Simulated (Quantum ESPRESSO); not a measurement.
# N K-edge XANES of YN (Fm-3m), part 2 of 3

What does one-electron theory with a core hole give for the N K edge of YN (Fm-3m)?

Quantum ESPRESSO 7.5; X-ray absorption near-edge structure, plane-wave PAW PBE, one-electron final states by a Lanczos continued fraction.

So far. Step 2 (The field without a hole): The mesh shows no gap, so the system is treated as a metal and the core electron is put at the Fermi level (neutral cell). Step 3 (Spectrum without a core hole, N atom 2): Main maxima below 24 eV (height): 6.2 eV (1.96), 10.3 eV (2.31), 12.8 eV (1.67), 16.6 eV (0.91), 20.0 eV (0.63) and 23.0 eV (1.11). A K edge sees empty p states on the absorber.

**6. The atom with a core hole**

Level of this step: all-electron atom with a core hole and its PAW potential, PBE, scalar-relativistic (Quantum ESPRESSO).

The frozen core must hold the hole, so the absorber gets a data set of its own.

N.pbe-n-kjpaw-1sch.ld1.in

```
&input
   title='N', zed=7., rel=1, iswitch=3, dft='PBE',
   config='1s1 2s2 2p4'
/
&inputp
   file_pseudopw='N.pbe-n-kjpaw-1sch.UPF', author='',
   lpaw=.true.,
   pseudotype=3,
   lloc=-1,
   rcloc=1.2,
   which_augfun='PSQ',
   rmatch_augfun_nc=.true.,
   nlcc=.true.,
   new_core_ps=.true.,
   rcore=0.7,
   tm=.true.,
   zval=6,
   lgipaw_reconstruction=.true., use_paw_as_gipaw=.true.
/
4
2S  1  0  2.00  0.00  1.00  1.30  0.0
2S  1  0  0.00  2.00  1.00  1.30  0.0
2P  2  1  4.00  0.00  0.90  1.35  0.0
2P  2  1  0.00  0.05  0.90  1.35  0.0
```

Run with:

```
$ ld1.x < N.pbe-n-kjpaw-1sch.ld1.in > N.pbe-n-kjpaw-1sch.ld1.out
```

Log:

```text
     [... banner and references ...]
PAW data will be used for GIPAW calculation
     --------------------------- All-electron run ----------------------------

     N
     scalar relativistic calculation

     atomic number is  7.00
     dft =PBE   lsd =0 sic =0 latt =0  beta=0.20 tr2=1.0E-14
     Exchange-correlation= PBE
                           (   1   4   3   4   0   0   0)
     mesh =1085 r(mesh) =  99.89202 a.u. xmin = -7.00 dx = 0.01250
     1 Ry =  13.60569312 eV, c = 137.03599908

     n l     nl                  e(Ry)          e(Ha)          e(eV)
     1 0     1S 1( 1.00)       -32.1720       -16.0860      -437.7227
     2 0     2S 1( 2.00)        -1.5515        -0.7757       -21.1088
     2 1     2P 1( 4.00)        -0.7016        -0.3508        -9.5456

     final scf error:  1.1E-15 reached in  22 iterations

     Etot =     -79.267264 Ry,     -39.633632 Ha,   -1078.486072 eV

     Ekin =      78.983621 Ry,      39.491811 Ha,    1074.626914 eV
     Encl =    -192.016326 Ry,     -96.008163 Ha,   -2612.515200 eV
     Eh   =      44.141757 Ry,      22.070878 Ha,     600.579199 eV
     Exc  =     -10.376317 Ry,      -5.188159 Ha,    -141.176986 eV

     normalization and overlap integrals

     s(1S/1S) =  1.000000  <r> =   0.2201  <r2> =    0.0652  r(max) =   0.1447
     s(1S/2S) = -0.000186
     s(2S/2S) =  1.000000  <r> =   1.2157  <r2> =    1.7986  r(max) =   0.9315
     s(2P/2P) =  1.000000  <r> =   1.2537  <r2> =    2.0826  r(max) =   0.8221

     ------------------------ End of All-electron run ------------------------

     --------------------- Generating PAW atomic setup --------------------

      Generating local potential from pseudized AE potential:
      Matching radius rcloc =   1.2000

[...]
(   1   4   3   4   0   0   0)
     mesh =1085 r(mesh) =  99.89202 a.u. xmin = -7.00 dx = 0.01250
     1 Ry =  13.60569312 eV, c = 137.03599908

     n l     nl                  e(Ry)          e(Ha)          e(eV)
[...]
final scf error:  1.1E-15 reached in  22 iterations

     Etot =     -79.267264 Ry,     -39.633632 Ha,   -1078.486072 eV

     Ekin =      78.983621 Ry,      39.491811 Ha,    1074.626914 eV
     Encl =    -192.016326 Ry,     -96.008163 Ha,   -2612.515200 eV
     Eh   =      44.141757 Ry,      22.070878 Ha,     600.579199 eV
     Exc  =     -10.376317 Ry,      -5.188159 Ha,    -141.176986 eV

     normalization and overlap integrals

     s(1S/1S) =  1.000000  <r> =   0.2201  <r2> =    0.0652  r(max) =   0.1447
     s(1S/2S) = -0.000186
     s(2S/2S) =  1.000000  <r> =   1.2157  <r2> =    1.7986  r(max) =   0.9315
     s(2P/2P) =  1.000000  <r> =   1.2537  <r2> =    2.0826  r(max) =   0.8221

     ------------------------ End of All-electron run ------------------------

     ---------------------- Testing the pseudopotential ----------------------

     N
     scalar relativistic calculation

     atomic number is  7.00   valence charge is  6.00
     dft = SLA  PW   PBX  PBC   lsd =0 sic =0 latt =0  beta=0.20 tr2=1.0E-14
     mesh =1085 r(mesh) =  99.89202 xmin = -7.00 dx = 0.01250

     n l     nl             e AE (Ry)        e PS (Ry)    De AE-PS (Ry)
     1 0     2S   1( 2.00)       -1.55147       -1.55148        0.00001
     2 1     2P   1( 4.00)       -0.70159       -0.70160        0.00001

     eps = 4.9E-17  iter =  4

     Etot =     -79.267264 Ry,     -39.633632 Ha,   -1078.486072 eV
     Etotps =   -34.539093 Ry,     -17.269546 Ha,    -469.928299 eV

     Ekin =      31.645173 Ry,      15.822587 Ha,     430.554515 eV
     Encl =     -82.680333 Ry,     -41.340167 Ha,   -1124.923239 eV
     Ehrt =      26.872380 Ry,      13.436190 Ha,     365.617354 eV
     Ecxc =     -10.376313 Ry,      -5.188156 Ha,    -141.176929 eV
     (Ecc =      -0.159581 Ry,      -0.079791 Ha,      -2.171215 eV)

     ---------------------- End of pseudopotential test ----------------------
```

Elapsed: 0.76 s, on 1 MPI rank of Intel Xeon 6975P-C (Granite Rapids), shared host; peak memory 0.12 GiB.

Removing the core electron and adding it to the valence shell costs the free atom 403.3 eV.

**7. Supercell with XCH, N atom 2**

The holes are 6.0 Å apart. The excited electron is kept in the cell, where it fills the lowest empty states and screens the hole.

scf.in

```
&control
   calculation='scf', prefix='x', pseudo_dir='../pp', outdir='tmp', tprnfor=.true.
/
&system
   ibrav=0, nat=12, ntyp=3, nbnd=60
   ecutwfc=46, ecutrho=360
   occupations='smearing', smearing='mv', degauss=0.015
/
&electrons
   conv_thr=1.2e-07, electron_maxstep=120
   mixing_beta=0.5
/
ATOMIC_SPECIES
Y 1.0 Y.pbe-spn-kjpaw.UPF
N0 1.0 N.pbe-n-kjpaw-1sch.UPF
N 1.0 N.pbe-n-kjpaw.UPF
CELL_PARAMETERS angstrom
  2.43850000 4.87700000 2.43850000
  2.43850000 -4.87700000 2.43850000
  2.43850000 -2.43850000 -4.87700000
ATOMIC_POSITIONS crystal
Y    0.00000000 0.00000000 0.00000000
Y    0.66666667 0.00000000 0.33333333
Y    0.50000000 0.50000000 0.00000000
Y    0.33333333 0.00000000 0.66666667
Y    0.16666667 0.50000000 0.33333333
Y    0.83333333 0.50000000 0.66666667
N0   0.75000000 0.25000000 0.00000000
N    0.41666667 0.25000000 0.33333333
N    0.25000000 0.75000000 0.00000000
N    0.08333333 0.25000000 0.66666667
N    0.91666667 0.75000000 0.33333333
N    0.58333333 0.75000000 0.66666667
K_POINTS automatic
5 5 5 0 0 0
```

Run with:

```
$ OMP_NUM_THREADS=1 mpirun --oversubscribe --bind-to none -np 4 pw.x -nk 4 -in scf.in > scf.out
```

Log:

```text
     [... banner and references ...]
[banner, memory and clock lines left out]
using ibrav=0 with symmetry is DISCOURAGED, use correct ibrav instead

     G-vector sticks info

     bravais-lattice index     =            0
     lattice parameter (alat)  =      11.2875  a.u.
     unit-cell volume          =    1174.2110 (a.u.)^3
     number of atoms/cell      =           12
     number of atomic types    =            3
     number of electrons       =        97.00
     number of Kohn-Sham states=           60
     kinetic-energy cutoff     =      46.0000  Ry
     charge density cutoff     =     360.0000  Ry
     scf convergence threshold =      1.2E-07
     mixing beta               =       0.5000
     number of iterations used =            8  plain     mixing
     Exchange-correlation= SLA  PW   PBX  PBC
                           (   1   4   3   4   0   0   0)

     celldm(1)=  11.287487  celldm(2)=   0.000000  celldm(3)=   0.000000
     celldm(4)=   0.000000  celldm(5)=   0.000000  celldm(6)=   0.000000

     crystal axes: (cart. coord. in units of alat)
               a(1) = (   0.408248   0.816497   0.408248 )
               a(2) = (   0.408248  -0.816497   0.408248 )
               a(3) = (   0.408248  -0.408248  -0.816497 )

     reciprocal axes: (cart. coord. in units 2 pi/alat)
               b(1) = (  1.020621  0.612372  0.204124 )
               b(2) = (  0.612372 -0.612372  0.612372 )
               b(3) = (  0.816497 -0.000000 -0.816497 )

     ../pp/Y.pbe-spn-kjpaw.UPF
     Pseudo is Projector augmented-wave + core cor, Zval = 11.0
     Shape of augmentation charge: PSQ
     Using radial grid of 1223 points,  6 beta functions with:
[...]
End of self-consistent calculation

          k = 0.0000 0.0000 0.0000 (  6147 PWs)   bands (ev):

   -28.4943 -28.3705 -28.3426 -28.3420 -28.3391 -28.3386  -9.3446  -9.0124
    -8.9728  -8.9045  -8.8629  -8.8001  -8.7310  -8.6505  -8.6048  -8.4215
    -8.3856  -8.3513  -8.3182  -8.2193  -8.2134  -8.1398  -8.1366  -8.1349
    -2.7634  -0.2804   0.5653   0.5947   0.5956   1.1305   7.4947   7.8687
     7.8694   9.1452   9.5829   9.6445   9.9060   9.9160  10.4153  10.4233
    10.6546  10.6783  10.6960  10.7009  10.7651  12.0555  12.0708  12.1038
    15.4478  15.4506  15.4512  15.6208  15.8912  16.2234  16.3577  16.4071
    16.5314  16.7413  17.3640  17.9146

     [... bands of 38 further k-points ...]

     the Fermi energy is    13.6264 ev

!    total energy              =   -1873.40259096 Ry
     total all-electron energy =    -41253.364401 Ry
     estimated scf accuracy    <       0.00000005 Ry
     smearing contrib. (-TS)   =      -0.00039198 Ry
     internal energy E=F+TS    =   -1873.40219898 Ry

     The total energy is F=E-TS. E is the sum of the following terms:
     one-electron contribution =     -37.53496328 Ry
     hartree contribution      =      79.38179809 Ry
     xc contribution           =    -144.19735383 Ry
     ewald contribution        =    -521.67900177 Ry
     one-center paw contrib.   =   -1249.37267820 Ry

     convergence has been achieved in  13 iterations

     Forces acting on atoms (cartesian axes, Ry/au):

     atom    1 type  1   force =    -0.00135018    0.02685509   -0.00135018
     atom    2 type  1   force =    -0.00133492    0.00127878   -0.02683269
     atom    3 type  1   force =     0.00135018   -0.02685509    0.00135018
[...]
atom   11 type  3   force =     0.00040462   -0.00000000   -0.00040462
     atom   12 type  3   force =    -0.00040462    0.00000000    0.00040462

     Total force =     0.065916     Total SCF correction =     0.000112

     XML data file, charge density, pseudopotentials, collected wavefunctions
```

Wall time 68 s (4 MPI ranks); peak memory 0.3 GiB.

Energy with the hole: -561280.616 eV, cores included.

**8. Spectrum with XCH, N atom 2**

The Lanczos recursion gives the spectrum without computing empty bands; each polarisation needs a run of its own on the full k mesh. xe0 is set between filled and empty states, and states below it are cut, here at the Fermi level, which holds the excited electron. The file of filecore holds the core orbital, taken from the hole-free data set.

xspectra.in

```
&input_xspectra
   calculation='xanes_dipole', edge='K'
   prefix='x', outdir='tmp', xiabs=2, xe0=13.6264
   xonly_plot=.false., x_save_file='xanes.sav'
   xniter=3000, xcheck_conv=20, xerror=0.005
   xcoordcrys=.false., xepsilon(1)=1, xepsilon(2)=0, xepsilon(3)=0
/
&plot
   xnepoint=413, xemin=-10, xemax=45, terminator=.true., cut_occ_states=.true.
   xgamma=0.4
/
&pseudos
   filecore='../N.wfc'
/
&cut_occ
   cut_desmooth=0.1, cut_stepl=0.05, cut_stepu=0.05, cut_ierror=1e-5
/
6 5 6 0 0 0
```

xspectra_1.in, as its differences from xspectra.in of step 8:

```diff
@@ -5,3 +5,3 @@
    xniter=3000, xcheck_conv=20, xerror=0.005
-   xcoordcrys=.false., xepsilon(1)=1, xepsilon(2)=0, xepsilon(3)=0
+   xcoordcrys=.false., xepsilon(1)=0, xepsilon(2)=1, xepsilon(3)=0
 /
```

Run with:

```
$ OMP_NUM_THREADS=1 mpirun --oversubscribe --bind-to none -np 4 xspectra.x -nk 4 -in xspectra.in > xspectra.out
```

Log:

```text
     [... banner and references ...]
Reading input_file

     calculation: xanes_dipole

     xepsilon  [cartesian coordinates]:   1.000000   0.000000   0.000000

     xonly_plot: FALSE
        => complete calculation: Lanczos + spectrum plot

     filecore (core-wavefunction file): ../N.wfc

     main plot parameters:
        cut_occ_states: TRUE
        gamma_mode:  constant
        -> using xgamma [eV]:  0.40
        xemin [eV]: -10.00
        xemax [eV]:  45.00
        xnepoint:  413
        xe0 [eV]:  13.626400 (energy zero read in input file)

     WARNING: variable ef_r is obsolete

                      Reading SCF save directory: x.save

     tmp/x.save/

     Exchange-correlation= PBE
                           (   1   4   3   4   0   0   0)

     G-vector sticks info

                           Getting the Fermi energy

     From SCF save directory:
        ehomo [eV]:   13.9456 (highest occupied level)
        elumo [eV]:   14.0326 (lowest occupied level)
        ef    [eV]:   13.9456

     -> ef (in eV) will be written in x_save_file

                           Energy zero of the spectrum

     -> ef will NOT be used as energy zero of the spectrum
       (because xe0 read in input file)

     G-vector sticks info

     bravais-lattice index     =            0
     lattice parameter (alat)  =      11.2875  a.u.
     unit-cell volume          =    1174.2110 (a.u.)^3
     number of atoms/cell      =           12
     number of atomic types    =            3
     number of electrons       =        97.00
     number of Kohn-Sham states=           60
     kinetic-energy cutoff     =      46.0000  Ry
     charge density cutoff     =     360.0000  Ry
     Exchange-correlation= PBE
                           (   1   4   3   4   0   0   0)

     celldm(1)=  11.287487  celldm(2)=   0.000000  celldm(3)=   0.000000
     celldm(4)=   0.000000  celldm(5)=   0.000000  celldm(6)=   0.000000

     crystal axes: (cart. coord. in units of alat)
               a(1) = (   0.408248   0.816497   0.408248 )
               a(2) = (   0.408248  -0.816497   0.408248 )
               a(3) = (   0.408248  -0.408248  -0.816497 )

     reciprocal axes: (cart. coord. in units 2 pi/alat)
               b(1) = (  1.020621  0.612372  0.204124 )
               b(2) = (  0.612372 -0.612372  0.612372 )
               b(3) = (  0.816497 -0.000000 -0.816497 )

     ../pp/Y.pbe-spn-kjpaw.UPF
     Pseudo is Projector augmented-wave + core cor, Zval = 11.0
     Shape of augmentation charge: PSQ
     Using radial grid of 1223 points,  6 beta functions with:
                l(1) =   0
                l(2) =   0
                l(3) =   1
                l(4) =   1
                l(5) =   2
[...]
Q(r) pseudized with 0 coefficients

     ../pp/N.pbe-n-kjpaw-1sch.UPF
     Pseudo is Projector augmented-wave + core cor, Zval =  6.0
     Shape of augmentation charge: PSQ
     Using radial grid of 1085 points,  4 beta functions with:
[...]
Q(r) pseudized with 0 coefficients

     ../pp/N.pbe-n-kjpaw.UPF
     Pseudo is Projector augmented-wave + core cor, Zval =  5.0
     Shape of augmentation charge: PSQ
     Using radial grid of 1085 points,  4 beta functions with:
[...]
l(2) =   0
                l(3) =   1
                l(4) =   1
     Q(r) pseudized with 0 coefficients

     atomic species   valence    mass     pseudopotential
     Y                11.00     1.00000     Y ( 1.00)
     N0                6.00     1.00000     N ( 1.00)
     N                 5.00     1.00000     N ( 1.00)

      4 Sym. Ops., with inversion, found

   Cartesian axes

     site n.     atom                  positions (alat units)
         1        Y      tau(   1) = (   0.0000000   0.0000000   0.0000000  )
         2        Y      tau(   2) = (   0.4082483   0.4082483   0.0000000  )
         3        Y      tau(   3) = (   0.4082483   0.0000000   0.4082483  )
         4        Y      tau(   4) = (   0.4082483  -0.0000000  -0.4082483  )
[...]
9        N      tau(   9) = (   0.4082483  -0.4082483   0.4082483  )
        10        N      tau(  10) = (   0.4082483  -0.4082483  -0.4082483  )
        11        N      tau(  11) = (   0.8164966   0.0000000   0.4082483  )
        12        N      tau(  12) = (   0.8164966  -0.4082483  -0.0000000  )

     number of k points=   180  Marzari-Vanderbilt smearing, width (Ry)=  0.0150

     Number of k-points >= 100: set verbosity='high' to print them.

     Dense  grid:   135093 G-vectors     FFT dimensions: (  72,  72,  72)

     Smooth grid:    49541 G-vectors     FFT dimensions: (  50,  50,  50)

     The potential is recalculated from file :
     tmp/x.save/charge-density

     Starting wfcs are  102 atomic wfcs
     Checking if some PAW data can be deallocated...

               Reading core wavefunction file for the absorbing atom

     ../N.wfc successfully read

                              Attributing the PAW radii
                     for the absorbing atom [units: Bohr radius]

        PAW proj 1: r_paw(l= 0)= 1.95  (1.5*r_cut)
        PAW proj 2: r_paw(l= 0)= 1.95  (1.5*r_cut)
        PAW proj 3: r_paw(l= 1)= 2.03  (1.5*r_cut)
        PAW proj 4: r_paw(l= 1)= 2.03  (1.5*r_cut)

        NB: The calculation will not necessary use all these r_paw values.
            - For a edge in the electric-dipole approximation,
              only the r_paw(l=1) values are used.
            - For a K edge in the electric-quadrupole approximation,
              only the r_paw(l=2) values are used.

            - For a L2 or L3 edge in the electric-quadrupole approximation,

              all projectors (s, p and d) are used.

                          Starting XANES calculation
                     in the electric dipole approximation

     Method of calculation based on the Lanczos recursion algorithm
        - STEP 1: Construction of a kpoint-dependent Lanczos basis,
          in which the Hamiltonian is tridiagonal (each 'iter'
          corresponds to the calculation of one more Lanczos vector)
        - STEP 2: Calculation of the cross-section as a continued fraction
          averaged over the k-points.

     ... Begin STEP 1 ...

        Radial transition matrix element(s) used in the calculation of the
        initial vector of the Lanczos basis (|tilde{phi}_abs> normalized)
        | For PAW proj. (l=1) #1: radial matrix element =   0.182641944
        | For PAW proj. (l=1) #2: radial matrix element =   0.220604813

NB: the    45 k-point are not all listed below because npool=  4
        |-------------------------------------------------------------
        ! k-point #     1:  ( 0.0000,  0.0000,  0.0000),  0.0111,   1
        |-------------------------------------------------------------
 okvan= T
        |   Norm of the initial Lanczos vector: 0.14610267E+00
        |   Estimated error at iter     20:   1.00709748
        |   Estimated error at iter     40:   0.41142202
        |   Estimated error at iter     60:   0.24179909
        |   Estimated error at iter     80:   0.21593591
        |   Estimated error at iter    100:   0.08368218
[...]
!   => CONVERGED at iter    360 with error=  0.00407528
        |-------------------------------------------------------------
        ! k-point #     2:  ( 0.1361, -0.0000, -0.1361),  0.0111,   1
        |-------------------------------------------------------------
 okvan= T
        |   Norm of the initial Lanczos vector: 0.14610457E+00
[...]
!   => CONVERGED at iter    500 with error=  0.00373734
        |-------------------------------------------------------------
     [... 42 further k-points ...]
        ! k-point #    45:  ( 0.6872, -0.1429,  0.0068),  0.0111,   1
        |-------------------------------------------------------------
 okvan= T
        |   Norm of the initial Lanczos vector: 0.14610806E+00
[...]
|   Estimated error at iter    340:   0.00834035
        |   Estimated error at iter    360:   0.00682906
        |   Estimated error at iter    380:   0.00845318
        !   => CONVERGED at iter    400 with error=  0.00342281

     Results of STEP 1 successfully written in x_save_file
     x_save_file name:
     ->  xanes.sav
     x_save_file version:  2

     ... End STEP 1 ...

     ... Begin STEP 2 ...

     The spectrum is calculated using the following parameters:
        xe0 [eV]:   13.6264
        the occupied states are elimintate from the spectrum
        xemin [eV]: -10.00
        xemax [eV]:  45.00
        xnepoint:  413
        constant broadening parameter [eV]:    0.400
        Core level energy [eV]:  -409.9
         (from electron binding energy of neutral atoms in X-ray data booklet)

     Cross-section successfully written in xanes.dat

     ... End STEP 2 ...

                                END JOB XSpectra
```

Elapsed: 2.8 min, on 4 MPI ranks; peak memory 0.21 GiB.

The N K spectrum, N atom 2, excited-electron core hole (neutral cell) (energy from the energy zero of the input (xe0, at the border of filled and empty states); intensity scaled to a mean of 1 over the first 20 eV; the points at xe0, where the cut of filled states can leave a spike, are interpolated):

| E (eV) | intensity |
| --- | --- |
| -2.0 | 0.06 |
| -1.0 | 0.10 |
| 0.0 | 0.28 |
| 1.0 | 0.67 |
| 2.0 | 1.14 |
| 3.0 | 1.50 |
| 4.0 | 2.14 |
| 5.0 | 1.66 |
| 6.0 | 1.38 |
| 7.0 | 1.38 |
| 8.0 | 2.00 |
| 9.0 | 1.41 |
| 10.0 | 0.85 |
| 11.0 | 1.13 |
| 12.0 | 0.86 |
| 13.0 | 0.61 |
| 14.0 | 0.55 |
| 15.0 | 0.74 |
| 16.0 | 0.26 |
| 17.0 | 0.21 |
| 18.0 | 0.46 |
| 19.0 | 0.65 |
| 20.0 | 0.50 |
| 21.0 | 1.14 |
| 22.0 | 1.25 |
| 23.0 | 1.68 |
| 24.0 | 2.25 |
| 25.0 | 0.75 |
| 26.0 | 0.55 |
| 27.0 | 0.47 |
| 28.0 | 0.43 |
| 29.0 | 0.57 |
| 30.0 | 0.46 |
| 31.0 | 0.44 |
| 32.0 | 0.55 |

Main maxima below 24 eV (height): 4.3 eV (2.22), 8.2 eV (2.01), 11.1 eV (1.14), 15.0 eV (0.75), 21.4 eV (1.50) and 23.8 eV (2.50). A K edge sees empty p states; the first features are N p mixed into the empty d states of the Y neighbours, and the broad ones above probably into the cations' higher empty bands.

The total-energy difference is 402.83 eV. One term is added: -7.82 eV, since the hole is spin-paired here and a spin-polarised one costs that much less in the free atom (computed apart). The photon energy is then 395.01 eV. The functional leaves an error of a few eV in such absolute values.

(Continued in part 3 of 3.)

[Banner, clock and machine lines of the logs are left out without a mark of their own.]

[Logs are printed without paths, hosts, clocks, repeated set-up lines and the standing remarks that a program may print on its own settings, such as how far it seeks lower states.]

[Hosts, paths, dates, database ids (printed as entryN), source tags and the programs' standing remarks are cut or masked in the printed files.]

[Lists of maxima count a maximum above −3 eV only where it reaches 4 % of the highest in the window and stands out from its surroundings by 2 % of it (1.5 % where it reaches 55 %); shoulders and weaker maxima are passed over, and of the rest the first, up to two pre-edge ones and the few strongest are named.]
